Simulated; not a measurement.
# Bands by layer and vacuum level of monolayer T-GeI2, part 2 of 2

Aim: the bands that angle-resolved photoemission would see on monolayer T-GeI2, and the vacuum level.

DFT, PBEsol, plane-wave PAW, default files, scalar-relativistic (the session's first sound run).

So far, gap on the k-mesh (eV): step 2 (relaxation) 2.11.

### Step 3. Bands by layer (continued)

Share of each shell in the spectrum's area (%), by photon energy:

```csv
shell,21.2 eV,100 eV,900 eV,1486.7 eV,8047.8 eV
I 5s,0.0,7.5,8.9,14.4,40.2
I 5p,95.1,4.6,17.3,28.0,42.1
Ge 4s,0.0,2.1,3.4,5.5,11.9
Ge 4p,4.9,0.4,1.8,2.3,1.3
Ge 3d,0.0,85.4,68.7,49.8,4.4
```

Cross sections used, in Mb an electron:

```csv
shell,21.2 eV,100 eV,900 eV,1486.7 eV,8047.8 eV
I 5s,-,0.046,0.0023,9.6e-4,3.8e-5
I 5p,1.9,0.024,0.0018,7.5e-4,1.8e-5
Ge 4s,0.0022,0.047,0.0018,7.4e-4,2.2e-5
Ge 4p,0.73,0.016,0.0011,3.6e-4,3.5e-6
Ge 3d,-,0.77,0.010,0.0019,3.0e-6
```

Regions along c: top from 10.5 to 14.9 Å, middle from 8.6 to 9.8 Å.

States with weight above 0.08 nearest the zero at K of the zone, within the window kept, -6.9 to 4.1 eV (levels that the program groups as degenerate share a row):

```csv
E (eV),"weight, total","weight, top","weight, middle"
-3.69,2.00,0.49,0.48
-3.45,1.00,0.31,0.06
-1.69,2.00,0.66,0.20
-0.45,1.00,0.36,0.15
3.48,2.00,0.41,0.80
4.07,1.00,0.23,0.14
```

States with weight above 0.08 nearest the zero at Γ of the zone, within the window kept, -6.9 to 4.1 eV (levels that the program groups as degenerate share a row):

```csv
E (eV),"weight, total","weight, top","weight, middle"
-6.84,1.00,0.18,0.44
-1.93,1.00,0.29,0.10
-1.16,2.00,0.60,0.28
-0.91,2.00,0.70,0.12
-0.54,1.00,0.21,0.22
2.11,1.00,0.17,0.17
2.70,2.00,0.28,0.94
```

States with weight above 0.08 nearest the zero at M of the zone, within the window kept, -6.9 to 4.1 eV (levels that the program groups as degenerate share a row):

```csv
E (eV),"weight, total","weight, top","weight, middle"
-4.29,1.00,0.27,0.17
-2.81,1.00,0.27,0.21
-2.49,1.00,0.25,0.21
-1.70,1.00,0.34,0.10
-1.20,1.00,0.38,0.03
-1.10,1.00,0.28,0.20
2.82,1.00,0.22,0.15
3.54,1.00,0.20,0.46
3.61,1.00,0.24,0.30
```

The largest force component on a free atom is 0.040 eV/Å, a little over the usual target of 0.03 eV/Å.

### Step 4. With spin–orbit coupling

This step: DFT, PBEsol, plane-wave PAW, default files, with spin-orbit coupling.

Spin–orbit coupling splits and shifts levels of heavy atoms, so the bands are solved again with spinors.

Contents of input.yaml:

```yaml
crystal:
  lattice:
    - [4.1300000002, 0.0, 0.0]
    - [-2.0650000001, 3.5766849178, 0.0]
    - [0.0, 0.0, 18.395]
  atoms:
    - { symbol: I, position: [0.3333333333, 0.6666666667, 0.5952667693] }
    - { symbol: Ge, position: [0.0, 0.0, 0.5] }
    - { symbol: I, position: [0.6666666667, 0.3333333333, 0.4047332307] }
kpoints:
  mp_grid: { grid: [6, 6, 1] }
  band_path:
    path:
      - [0.3333333333333, 0.3333333333333, 0.0]
      - [0.0, 0.0, 0.0]
      - [0.5, 0.0, 0.0]
      - [0.3333333333333, 0.3333333333333, 0.0]
    npoints: 20
scf:
  occupations: { method: fermi_dirac, width: 0.02 }
  n_extra_bands: 16
hamiltonian:
  xc: pbesol
  pseudopotentials: { kind: paw_fr }
output:
  forces: true
  write_potential: true
  volumetric_format: []
  fatbands: true
magnetization:
  noncollinear: true
  spin_orbit: true
```

Started as:

```bash
> dft run input.yaml --threads 4 --pin off --max-ram 10240MiB --backend cpu --events-out ev --progress --plain --runs-dir out
```

It took 89 s on 4 threads of Arm Neoverse V1, shared host; peak memory 1.7 GiB.

Numbers from this step:

| Quantity | Value |
| --- | --- |
| free energy | -19125.0712 eV |
| Fermi energy | -0.09663 eV |
| gap on the k-mesh | 1.987 eV |
| gap on the path | 1.965 eV |
| least direct gap on the path | 2.340 eV |
| valence top on path | 0.0218 eV |
| ionisation potential, upper face | 5.537 eV |
| upper vacuum level less the lowest empty level (Kohn–Sham affinity) | 3.572 eV |
| ionisation potential, lower face | 5.537 eV |

The electronic bands at the labelled points (eV, zero at the valence-band maximum; v1 is the highest filled band, c1 the lowest empty one):

```csv
point,v4,v3,v2,v1,c1,c2,c3,c4
K,-1.70,-1.70,-0.49,-0.49,3.39,3.39,3.40,3.40
halfway,-1.29,-1.29,-0.14,-0.14,2.82,2.82,3.33,3.33
Γ,-0.64,-0.64,-0.44,-0.44,1.99,1.99,2.51,2.51
halfway,-1.00,-1.00,-0.27,-0.27,2.58,2.58,3.22,3.22
M,-1.24,-1.24,-0.94,-0.94,2.70,2.70,3.42,3.42
halfway,-1.50,-1.50,-0.59,-0.59,3.18,3.18,3.52,3.52
K,-1.70,-1.70,-0.49,-0.49,3.39,3.39,3.40,3.40
```

Side by side:

```csv
quantity,this run,base run,difference
"ionisation potential, upper face (eV)",5.5373,5.6159,-0.0786
upper vacuum level less the lowest empty level (Kohn–Sham affinity) (eV),3.5723,3.5469,0.0254
gap on the path (eV),1.9654,2.0690,-0.104
gap on the k-mesh (eV),1.9872,2.1114,-0.124
```

One result that differs is the gap on the k-mesh, 1.99 eV against 2.11 eV.

### Step 5. Outcome

* ionisation potential: 5.62 eV
* electron affinity (Kohn–Sham): 3.55 eV

What this shows: The valence top of monolayer T-GeI2 lies 5.62 eV below the vacuum and the lowest empty level 3.55 eV without spin–orbit coupling (5.54 and 3.57 eV with it). The gap on the path is indirect, from a point between K and Γ to Γ; with spin–orbit coupling it is indirect, from a point between K and Γ to Γ, 1.97 eV. At 21.2 eV the valence spectrum has its highest listed peaks within 10.6 eV at 0.0 eV (I 5p), 0.5 eV (I 5p), 1.7 eV (I 5p), 2.8 eV (I 5p) and 3.9 eV (I 5p). At 1486.7 eV the valence spectrum has its highest listed peaks within 13 eV at 0.0 eV (I 5p), 0.5 eV (I 5p), 1.7 eV (I 5p), 2.8 eV (I 5p) and 12.1 eV (I 5s), and the deeper Ge 3d line at 24.2 eV is higher still (without the spin–orbit splitting that a measurement shows). The shell named is the one with most of the intensity, cross sections included, not always the one with most states there. In the main run, from 1486.7 eV towards hard X-rays the I 5s share grows by 26 points, as its cross section falls more slowly with photon energy than those of the shells it gains on. With spin-orbit coupling on, the ionisation potential moves from 5.62 to 5.54 eV. The in-plane lattice is the parent's, not this functional's own, and band edges are sensitive to such strain. Where the k-mesh misses a band edge that the path finds, ionisation potential and affinity are moved to the path's edges (steps: bands and soc). Semilocal functionals put filled localised shells such as Ge 3d too near the top of the filled states. The affinity uses the Kohn–Sham gap, which is too small, so the true affinity is lower and the true ionisation potential usually higher.

[Logs are printed without paths, hosts, clocks, repeated set-up lines and the standing remarks that a program may print on its own settings, such as how far it seeks lower states.]

[Hosts, paths, dates, database ids (printed as entryN), source tags and the programs' standing remarks are cut or masked in the printed files.]

[Maps of the electrostatic potential energy from the program leave out the sawtooth potential of an applied field or a dipole correction, so their vacuum need not be flat; work functions include it.]
